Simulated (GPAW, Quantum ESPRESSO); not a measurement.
# KTaO3 (Pm-3m): the O K absorption edge, part 6 of 6

Aim: the O K edge of KTaO3 (Pm-3m) by two routes, a Lanczos recursion (XSpectra) and a sum over empty bands (GPAW), to see which features are robust.

Quantum ESPRESSO 7.5 and GPAW 26.7.0; core-hole supercells, plane-wave PAW PBE.

So far. Step 15 (Spectrum with FCH, O atom 3 (GPAW)): The hole costs E(hole) − E(ground) = 530.61 eV, and the lowest empty level of the hole cell on the spectrum's mesh lies at 7.50 eV, which puts the zero at 538.11 eV. With the free-atom term of -8.91 eV for this edge, the photon energy is 529.20 eV. Step 16 (Excitation energy, O atom 3 (GPAW)): The total-energy difference is 538.54 eV. With the free-atom term of -8.91 eV for this edge, the photon energy is 529.63 eV.

## Step 17: The two programs side by side

The line shapes differ (Lorentzian half width 0.4 eV up to 4 eV, rising linearly to 1.75 eV at 25 eV (not a setting of the program: the run's 0.4 eV curve was folded afterwards with a further Lorentzian above 4 eV), against Gaussian full width 0.9 eV up to 4 eV, rising linearly to 3.5 eV at 25 eV), so both get a further Gaussian of 1.5 eV full width before they are compared; the Lorentzian tails remain.

```
E (eV)  XSpectra  GPAW
 -2.00      0.07  0.00
 -1.25      0.10  0.00
 -0.50      0.17  0.05
  0.25      0.34  0.22
  1.00      0.67  0.61
  1.75      1.05  1.11
  2.50      1.14  1.21
  3.25      0.84  0.72
  4.00      0.69  0.44
  4.75      0.82  0.59
  5.50      1.10  0.93
  6.25      1.50  1.47
  7.00      1.92  2.12
  7.75      2.09  2.43
  8.50      1.87  2.13
  9.25      1.50  1.56
 10.00      1.18  1.08
 10.75      1.02  0.91
 11.50      1.03  1.01
 12.25      1.07  1.17
 13.00      1.02  1.18
 13.75      0.90  1.01
 14.50      0.74  0.75
 15.25      0.60  0.52
 16.00      0.52  0.38
 16.75      0.51  0.36
 17.50      0.55  0.45
 18.25      0.63  0.61
 19.00      0.72  0.81
 19.75      0.80  0.98
 20.50      0.83  1.06
 21.25      0.78  1.01
 22.00      0.68  0.85
 22.75      0.58  0.65
 23.50      0.51  0.48
 24.25      0.46  0.37
 25.00      0.44  0.33
 25.75      0.46  0.36
 26.50      0.50  0.44
 27.25      0.57  0.57
 28.00      0.65  0.70
 28.75      0.70  0.82
 29.50      0.75  0.91
 30.25      0.79  0.98
 31.00      0.83  1.06
 31.75      0.88  1.15
```

```
                                                                          XSpectra        GPAW
                                                k mesh of the spectrum       4×4×4       4×4×4
                                                           cutoff (eV)         680         500
highest intensity below 16 eV after the common broadening, eV (height)  7.7 (2.09)  7.7 (2.43)
                                    zero, corrected photon energy (eV)       529.1       529.2
                                    core time, hole field and spectrum      28 min           –
```

## Step 18: What the core hole does

XSpectra's curves. Both curves are counted from their own zero, so only the shift of weight within the empty states shows.

```
E (eV)  no hole   FCH
  -2.0     0.04  0.05
  -1.0     0.07  0.08
   0.0     0.15  0.17
   1.0     0.51  0.61
   2.0     1.02  1.28
   3.0     1.56  0.76
   4.0     0.78  0.48
   5.0     0.36  0.76
   6.0     0.69  1.29
   7.0     1.19  2.16
   8.0     1.72  2.52
   9.0     2.33  1.78
  10.0     1.44  0.97
  11.0     0.92  0.82
  12.0     1.18  1.17
  13.0     1.64  1.24
  14.0     1.61  0.96
  15.0     0.87  0.51
  16.0     0.44  0.36
  17.0     0.39  0.37
  18.0     0.40  0.48
  19.0     0.62  0.85
  20.0     0.80  1.02
  21.0     1.25  1.24
  22.0     0.97  0.77
  23.0     0.59  0.45
  24.0     0.35  0.34
  25.0     0.22  0.26
  26.0     0.27  0.30
  27.0     0.29  0.48
  28.0     0.60  0.90
  29.0     0.64  0.79
  30.0     0.66  0.85
  31.0     0.59  0.84
  32.0     0.86  1.11
```

With each curve scaled to its own mean, the area from −2 to 6 eV with the hole is 4.9 against 4.8, and the centre of weight from −1 to 20 eV moves by -0.4 eV (first and strongest maxima below 20 eV: 2.5 eV (1.60), 9.2 eV (2.35) and 13.3 eV (1.85) without the hole, 2.3 eV (1.63), 7.7 eV (2.62) and 12.6 eV (1.36) with it); the shape changes all the same, by 37 % r.m.s.

## Step 19: Against the measurement

Features are paired by their description (first, strongest, rising edge, steepest rise) or, failing that, by nearness after a common offset; their character isn't checked.

XSpectra PBE (Lorentzian half width 0.4 eV up to 4 eV, rising linearly to 1.75 eV at 25 eV (not a setting of the program: the run's 0.4 eV curve was folded afterwards with a further Lorentzian above 4 eV)):

| measured feature | measured (eV) | computed feature | computed (eV) | difference (eV) |
| --- | --- | --- | --- | --- |
| O K-edge first peak, transition to Ta 5d t2g states hybridised with O 2p | 531.3 | first maximum | 531.4 | +0.1 |

GPAW PBE (Gaussian full width 0.9 eV up to 4 eV, rising linearly to 3.5 eV at 25 eV):

| measured feature | measured (eV) | computed feature | computed (eV) | difference (eV) |
| --- | --- | --- | --- | --- |
| O K-edge first peak, transition to Ta 5d t2g states hybridised with O 2p | 531.3 | first maximum | 531.6 | +0.3 |

## Step 20: What came out

```json
{
 "absorber and edge": "O K, atom 3 of the ground-state input (counted from 1)",
 "surroundings": "2 Ta at 1.99 Å (linear, site symmetry 4/mmm)",
 "highest intensity below 16 eV (XSpectra, narrow line)": "7.7 eV above the zero, height 2.62",
 "photon energy of the zero, with the added terms": "529.1 eV (raw 538.0 eV; uncertain by a few eV)"
}
```

In words: XSpectra PBE lies 0.1 eV above the measured energy. GPAW PBE lies 0.3 eV above the measured energy. Energy scales of different experiments differ by up to about 1 eV. The two programs agree on the overall shape: 13 % r.m.s. remains over the first 14 eV after a relative shift of 0.0 eV, and their photon-energy zeros differ by 0.1 eV. What differs may come from the PAW partial waves, meshes, cutoffs and line shapes. In XSpectra the O K edge of atom 3, with 2 Ta at 1.99 Å (linear, site symmetry 4/mmm), has its highest intensity of the first 16 eV at 7.7 eV above the zero, near 537 eV in photon energy (uncertain by a few eV), 2.6 times the mean level of the first 20 eV (Lorentzian half width 0.4 eV). In XSpectra: With each curve scaled to its own mean, the area from −2 to 6 eV with the hole is 4.9 against 4.8, and the centre of weight from −1 to 20 eV moves by -0.4 eV (first and strongest maxima below 20 eV: 2.5 eV (1.60), 9.2 eV (2.35) and 13.3 eV (1.85) without the hole, 2.3 eV (1.63), 7.7 eV (2.62) and 12.6 eV (1.36) with it); the shape changes all the same, by 37 % r.m.s. In GPAW: With each curve scaled to its own mean, the area from −2 to 6 eV with the hole is 4.4 against 4.5, and the centre of weight from −1 to 20 eV moves by -0.3 eV (first and strongest maxima below 20 eV: 2.7 eV (1.98), 9.0 eV (2.17) and 13.5 eV (1.60) without the hole, 2.4 eV (1.92), 7.7 eV (2.76) and 12.7 eV (1.28) with it); the shape changes all the same, by 41 % r.m.s. In XSpectra the neutral-cell energy lies +0.4 eV from the charged-cell zero, a gap made of the charged-cell error and of where the added electron settles. In GPAW the neutral-cell energy lies +0.4 eV from the charged-cell zero, a gap made of the charged-cell error and of where the added electron settles. Lifetime broadening is put in by hand, and intensities beyond about 20 eV depend on it and on the partial waves; weight that the partial waves miss at high energy is lost. The structure is a published determination, not relaxed.

Wall times in the study that this comes from, which may hold more runs than are used here (PBE, KTaO3), all on 4 MPI ranks of Arm Neoverse V1, shared host:

| program | run | atoms | k-mesh | cutoff | spectrum's k-mesh | empty bands | core hole | wall time |
| --- | --- | --- | --- | --- | --- | --- | --- | --- |
| Quantum ESPRESSO's pw.x | SCF | 5 | 7×7×7 | 50 Ry | – | – | – | 23 s |
| Quantum ESPRESSO's xspectra.x | absorption spectrum | 5 | 6×6×6 | 50 Ry | – | – | – | 53 s |
| Quantum ESPRESSO's pw.x | SCF | 20 | 3×3×3 | 50 Ry | – | – | FCH | 2.5 min |
| Quantum ESPRESSO's xspectra.x | absorption spectrum | 20 | 4×4×4 | 50 Ry | – | – | FCH | 4.5 min |

Each time is that of one step. Some steps read the files of earlier runs, which need not all be listed here.

[Banner, clock and machine lines of the logs are left out without a mark of their own.]

[Logs are printed without paths, hosts, clocks, repeated set-up lines and the standing remarks that a program may print on its own settings, such as how far it seeks lower states.]

[Hosts, paths, dates, database ids (printed as entryN), source tags and the programs' standing remarks are cut or masked in the printed files.]

[Lists of maxima count a maximum above −3 eV only where it reaches 4 % of the highest in the window and stands out from its surroundings by 2 % of it (1.5 % where it reaches 55 %); shoulders and weaker maxima are passed over, and of the rest the first, up to two pre-edge ones and the few strongest are named.]
